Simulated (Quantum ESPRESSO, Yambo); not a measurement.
# A GW run on BaS (Fm-3m) in Yambo, with inputs changed, part 2 of 2

Aim: change inputs of a GW run on BaS (Fm-3m) and see what moves.

Yambo 5.3.0; PBE and many-body steps on it, plane waves. Known limits of the many-body steps: not at the basis limit; no spin-orbit coupling.

So far. Step 2 (Base): The gap on the mesh goes from 2.15 eV to 3.57 eV, a correction of +1.43 eV. Step 4 (Pole fitted at another frequency): Against G0W0 in Yambo (4×4×4 mesh, 167 bands, screening to 176.9 eV, Godby-Needs plasmon pole), the gap moves by +0.027 eV.

**6. Field direction**

Level of this step: G0W0 on PBE, plane waves, norm-conserving pseudopotentials (Yambo).

Contents of gw6.in:

```
HF_and_locXC
gw0
dyson
ppa
em1d
rim_cut
RandQpts= 1000000
RandGvec= 1 RL
EXXRLvcs= 40 Ry
VXCRLvcs= 160 Ry
Chimod= "HARTREE"
% BndsRnXp
 1 | 167 |
%
NGsBlkXp= 13 Ry
% LongDrXp
 1 | 0 | 0 |
%
% GbndRnge
 1 | 167 |
%
DysSolver= "n"
ExtendOut
PPAPntXp= 27.21138 eV
% QPkrange
 1 | 1 | 7 | 10 |
 7 | 7 | 7 | 10 |
%
```

Started as:

```
OMP_NUM_THREADS=1 mpirun -n 4 yambo -F gw6.in -J gw6 -C gw6 > gw6.log
```

What it wrote:

```text
 Yambo, version 5.3.0

 [02] CORE Variables Setup
 =========================

  [... cell, symmetries and grids as in the set-up ...]

  [02.05] Energies & Occupations
  ==============================

  [X] === General ===
  [X] Electronic Temperature                        :  0.000000  0.000000 [eV K]
  [X] Bosonic    Temperature                        :  0.000000  0.000000 [eV K]
  [X] Finite Temperature mode                       : no
  [X] El. density                                   :  0.24558E+24 [cm-3]
[...]
QP @ state[ 1 ] b range                          :   7  10
   QP @ state[ 2 ] K range                          :   7   7
   QP @ state[ 2 ] b range                          :   7  10
   GF energies kind                                 : Perdew, Burke & Ernzerhof(X)+Perdew, Burke & Ernzerhof(C)
   GF WF`s kind                                     : Perdew, Burke & Ernzerhof(X)+Perdew, Burke & Ernzerhof(C)
   Xs energies kind                                 : Perdew, Burke & Ernzerhof(X)+Perdew, Burke & Ernzerhof(C)
   Xs WF`s kind                                     : Perdew, Burke & Ernzerhof(X)+Perdew, Burke & Ernzerhof(C)

 [11] Game Over & Game summary
```

This step gave:

| Item | Value |
| --- | --- |
| G0W0 gap on the points computed | 3.573 eV |
| starting gap on the mesh | 2.146 eV |
| k of the valence top | 0, 0, 0 |
| k of the conduction bottom | 0, -0.5, -0.5 |
| least direct G0W0 gap on the computed points | 3.717 eV |

Against G0W0 in Yambo (4×4×4 mesh, 167 bands, screening to 176.9 eV, Godby-Needs plasmon pole), the gap moves by +0.000 eV.

**7. Exchange cutoff**

gw7.in, as its differences from gw6.in of step 6:

```diff
@@ -8,3 +8,3 @@
 RandGvec= 1 RL
-EXXRLvcs= 40 Ry
+EXXRLvcs= 80 Ry
 VXCRLvcs= 160 Ry
@@ -16,3 +16,3 @@
 % LongDrXp
- 1 | 0 | 0 |
+ 1 | 1 | 1 |
 %
```

Started as:

```
OMP_NUM_THREADS=1 mpirun -n 4 yambo -F gw7.in -J gw7,gw1_W -C gw7 > gw7.log
```

What it wrote:

```text
 Yambo, version 5.3.0

 [02] CORE Variables Setup
 =========================

  [... cell, symmetries and grids as in the set-up ...]

  [02.05] Energies & Occupations
  ==============================

  [X] === General ===
  [X] Electronic Temperature                        :  0.000000  0.000000 [eV K]
  [X] Bosonic    Temperature                        :  0.000000  0.000000 [eV K]
  [X] Finite Temperature mode                       : no
  [X] El. density                                   :  0.24558E+24 [cm-3]
  [X] Fermi Level                                   :  5.894091 [eV]

  [X] === Gaps and Widths ===
  [X] Conduction Band Min                           :  2.146280 [eV]
  [X] Valence Band Max                              :  0.000000 [eV]
  [X] Filled Bands                                  :   8
  [X] Empty Bands                                   :    9  167
  [X] Direct Gap                                    :  2.272370 [eV]
  [X] Direct Gap localized at k                     :   7
  [X] Indirect Gap                                  :  2.146280 [eV]
  [X] Indirect Gap between kpts                     :   1   7
  [X] Last valence band width                       :  1.057937 [eV]
  [X] 1st conduction band width                     :  3.430145 [eV]

 [03] Transferred momenta grid and indexing
 ==========================================

 IBZ Q-points                                      :   8
 BZ  Q-points                                      :   64

 K/Q-points units:
 rlu = crystal or reduced units; cc = cartesian coordinates; iku = interal k-units

 Q [1]          [rlu]:  0.000000  0.000000  0.000000
 Q [2]          [rlu]:  0.74313E-17  0.74313E-17  0.25000
 Q [3]          [rlu]: -0.14863E-16 -0.14863E-16 -0.50000
[...]
Q [7]          [rlu]: -0.14898E-16 -0.50000     -0.50000
 Q [8]          [rlu]:  0.250000 -0.500000 -0.250000

 [04] Coloumb potential Random Integration (RIM)
 ===============================================

 Summary of Coulomb integrals for non-metallic bands |Q|[au] RIM/Bare

 Q [1] 0.100000E-4 0.995988 * Q [2] 0.225398 1.066654
 Q [4] 0.260268 1.065697 * Q [6] 0.368074 1.027401
 Q [5] 0.431605 1.020783 * Q [3] 0.450797 1.018057
 Q [7] 0.520535 1.014668 * Q [8] 0.581976 1.011636

 [05] Dipoles
 ============

  [05.01] Setup: observables and procedures
  =========================================

 [06] Dynamic Dielectric Matrix (PPA)
 ====================================

   Sc/G bands                                       :    1  167
   Sc/G damping                                     :  0.100000 ev
   Sc bands terminator                              : no
   Sx RL components                                 :   5329

   QP @ state[ 1 ] K range                          :  1  1
   QP @ state[ 1 ] b range                          :   7  10
   QP @ state[ 2 ] K range                          :   7   7
   QP @ state[ 2 ] b range                          :   7  10
   GF energies kind                                 : Perdew, Burke & Ernzerhof(X)+Perdew, Burke & Ernzerhof(C)
   GF WF`s kind                                     : Perdew, Burke & Ernzerhof(X)+Perdew, Burke & Ernzerhof(C)
   Xs energies kind                                 : Perdew, Burke & Ernzerhof(X)+Perdew, Burke & Ernzerhof(C)
   Xs WF`s kind                                     : Perdew, Burke & Ernzerhof(X)+Perdew, Burke & Ernzerhof(C)

 [11] Game Over & Game summary
```

This step gave:

- G0W0 gap on the points computed: 3.573 eV
- starting gap on the mesh: 2.146 eV
- k of the valence top: 0, 0, 0
- k of the conduction bottom: 0, -0.5, -0.5
- least direct G0W0 gap on the computed points: 3.717 eV
- Z at the valence top: 0.7900
- Z at the conduction bottom: 0.8334

**8. Zero field direction**

gw9.in, as its differences from gw7.in of step 7:

```diff
@@ -8,3 +8,3 @@
 RandGvec= 1 RL
-EXXRLvcs= 80 Ry
+EXXRLvcs= 40 Ry
 VXCRLvcs= 160 Ry
@@ -16,3 +16,3 @@
 % LongDrXp
- 1 | 1 | 1 |
+ 0 | 0 | 0 |
 %
```

Started as:

```
OMP_NUM_THREADS=1 mpirun -n 4 yambo -F gw9.in -J gw9 -C gw9 > gw9.log
```

What it wrote:

```text
 Yambo, version 5.3.0

 [02] CORE Variables Setup
 =========================

  [... cell, symmetries and grids as in the set-up ...]

  [02.05] Energies & Occupations
  ==============================

  [X] === General ===
  [X] Electronic Temperature                        :  0.000000  0.000000 [eV K]
  [X] Bosonic    Temperature                        :  0.000000  0.000000 [eV K]
  [X] Finite Temperature mode                       : no
  [X] El. density                                   :  0.24558E+24 [cm-3]
  [X] Fermi Level                                   :  5.894091 [eV]

  [X] === Gaps and Widths ===
  [X] Conduction Band Min                           :  2.146280 [eV]
  [X] Valence Band Max                              :  0.000000 [eV]
  [X] Filled Bands                                  :   8
  [X] Empty Bands                                   :    9  167
  [X] Direct Gap                                    :  2.272370 [eV]
  [X] Direct Gap localized at k                     :   7
  [X] Indirect Gap                                  :  2.146280 [eV]
  [X] Indirect Gap between kpts                     :   1   7
  [X] Last valence band width                       :  1.057937 [eV]
  [X] 1st conduction band width                     :  3.430145 [eV]

 [03] Transferred momenta grid and indexing
 ==========================================

 IBZ Q-points                                      :   8
 BZ  Q-points                                      :   64

 K/Q-points units:
 rlu = crystal or reduced units; cc = cartesian coordinates; iku = interal k-units

 Q [1]          [rlu]:  0.000000  0.000000  0.000000
 Q [2]          [rlu]:  0.74313E-17  0.74313E-17  0.25000
 Q [3]          [rlu]: -0.14863E-16 -0.14863E-16 -0.50000
[...]
NLCC RL compoments                               :  15065
  PP Number of Atomic Species                      :  2
  NLCC RL compoments                               :  15065

 [xc] E_xc :  -6.043476 [Ha]
      E_xc :  -12.08695 [Ry]

  Local XC kind (lXC) : Perdew, Burke & Ernzerhof(X)+Perdew, Burke & Ernzerhof(C)
  Non-Local XC kind (nlXC) : Hartree-Fock

  Corrections @ K [1] :  [eV]
 <7|nlXC|7> = -15.67957 -0.77659E-18 <7|lXC|7> = -12.60175  0.18882E-15
 <8|nlXC|8> = -15.67959  0.21871E-16 <8|lXC|8> = -12.60175  0.12593E-20
 <9|nlXC|9> = -4.019332  0.51286E-18 <9|lXC|9> = -7.958255 -0.23602E-16
[...]
Corrections @ K [7] :  [eV]
[...]
<9|nlXC|9> = -4.204415  0.34193E-17 <9|lXC|9> = -7.957322  0.23609E-16
 <10|nlXC|10> = -6.058089 -0.10042E-17 <10|lXC|10> = -10.95390  0.94408E-16

 [08] Dyson equation: Newton solver
 ==================================

  [08.01] G0W0 (W PPA)
  ====================

  [  GW  ] Bands range     :    1  167
  [GW/PPA] G damping       :  0.100000 [eV]

  QP @ state[ 1 ] K range:  1  1
  QP @ state[ 1 ] b range:   7  10
  QP @ state[ 2 ] K range:   7   7
  QP @ state[ 2 ] b range:   7  10

   Sc/G bands                                       :    1  167
   Sc/G damping                                     :  0.100000 ev
   Sc bands terminator                              : no
   Sx RL components                                 :  1917

   QP @ state[ 1 ] K range                          :  1  1
   QP @ state[ 1 ] b range                          :   7  10
   QP @ state[ 2 ] K range                          :   7   7
   QP @ state[ 2 ] b range                          :   7  10
   GF energies kind                                 : Perdew, Burke & Ernzerhof(X)+Perdew, Burke & Ernzerhof(C)
   GF WF`s kind                                     : Perdew, Burke & Ernzerhof(X)+Perdew, Burke & Ernzerhof(C)
   Xs energies kind                                 : Perdew, Burke & Ernzerhof(X)+Perdew, Burke & Ernzerhof(C)
   Xs WF`s kind                                     : Perdew, Burke & Ernzerhof(X)+Perdew, Burke & Ernzerhof(C)

 [11] Game Over & Game summary
```

The run ended normally, though the input holds a fault or crude settings.

The fault put into this input: zero field direction.

**9. The runs together**

```tsv
run	mesh	bands	screening cutoff (eV)	DFT gap (eV)	gap on the mesh (eV)	direct (eV)
base	4×4×4	167	176.9	2.146	3.572	3.717
scissors in G	4×4×4	167	176.9	2.146	3.620	3.766
pole fitted at another frequency	4×4×4	167	176.9	2.146	3.600	3.745
no random integration	4×4×4	167	176.9	2.146	3.524	3.668
field direction	4×4×4	167	176.9	2.146	3.573	3.717
exchange cutoff	4×4×4	167	176.9	2.146	3.573	3.717
```

**10. Results**

* base: 3.572 eV
* scissors in G: 3.620 eV
* pole fitted at another frequency: 3.600 eV
* no random integration: 3.524 eV
* field direction: 3.573 eV
* exchange cutoff: 3.573 eV
* known limits: not at the basis limit; no spin-orbit coupling

What this shows: Scissors in G: +0.048 eV against base (keys changed: GfnQP_E). Pole fitted at another frequency: +0.027 eV against base (keys changed: PPAPntXp). No random integration: −0.048 eV against base (keys changed: RandQpts). Field direction: no change against base (keys changed: LongDrXp). Exchange cutoff: no change against base (keys changed: EXXRLvcs). Bands and cutoff are finite, so the gap is not at the basis limit. The miss can reach some tenths of an eV and take either sign; the mesh is an error of its own. In the G0W0 runs levels were corrected at 2 k points alone, so a gap called «on the mesh» is the least over those, and an edge elsewhere would be missed. The many-body steps are scalar-relativistic: spin-orbit coupling is not in them.

[Paths, hosts, dates, memory and timing lines, banners, echoed tables and standing remarks are left out of the program output.]

[Logs are printed without paths, hosts, clocks, repeated set-up lines and the standing remarks that a program may print on its own settings, such as how far it seeks lower states.]

[Runs of the session that timed out or met a known fault of the program may be left out.]

[Hosts, paths, dates, database ids (printed as entryN), source tags and the programs' standing remarks are cut or masked in the printed files.]

[This study's Quantum ESPRESSO runs used version 7.5.]
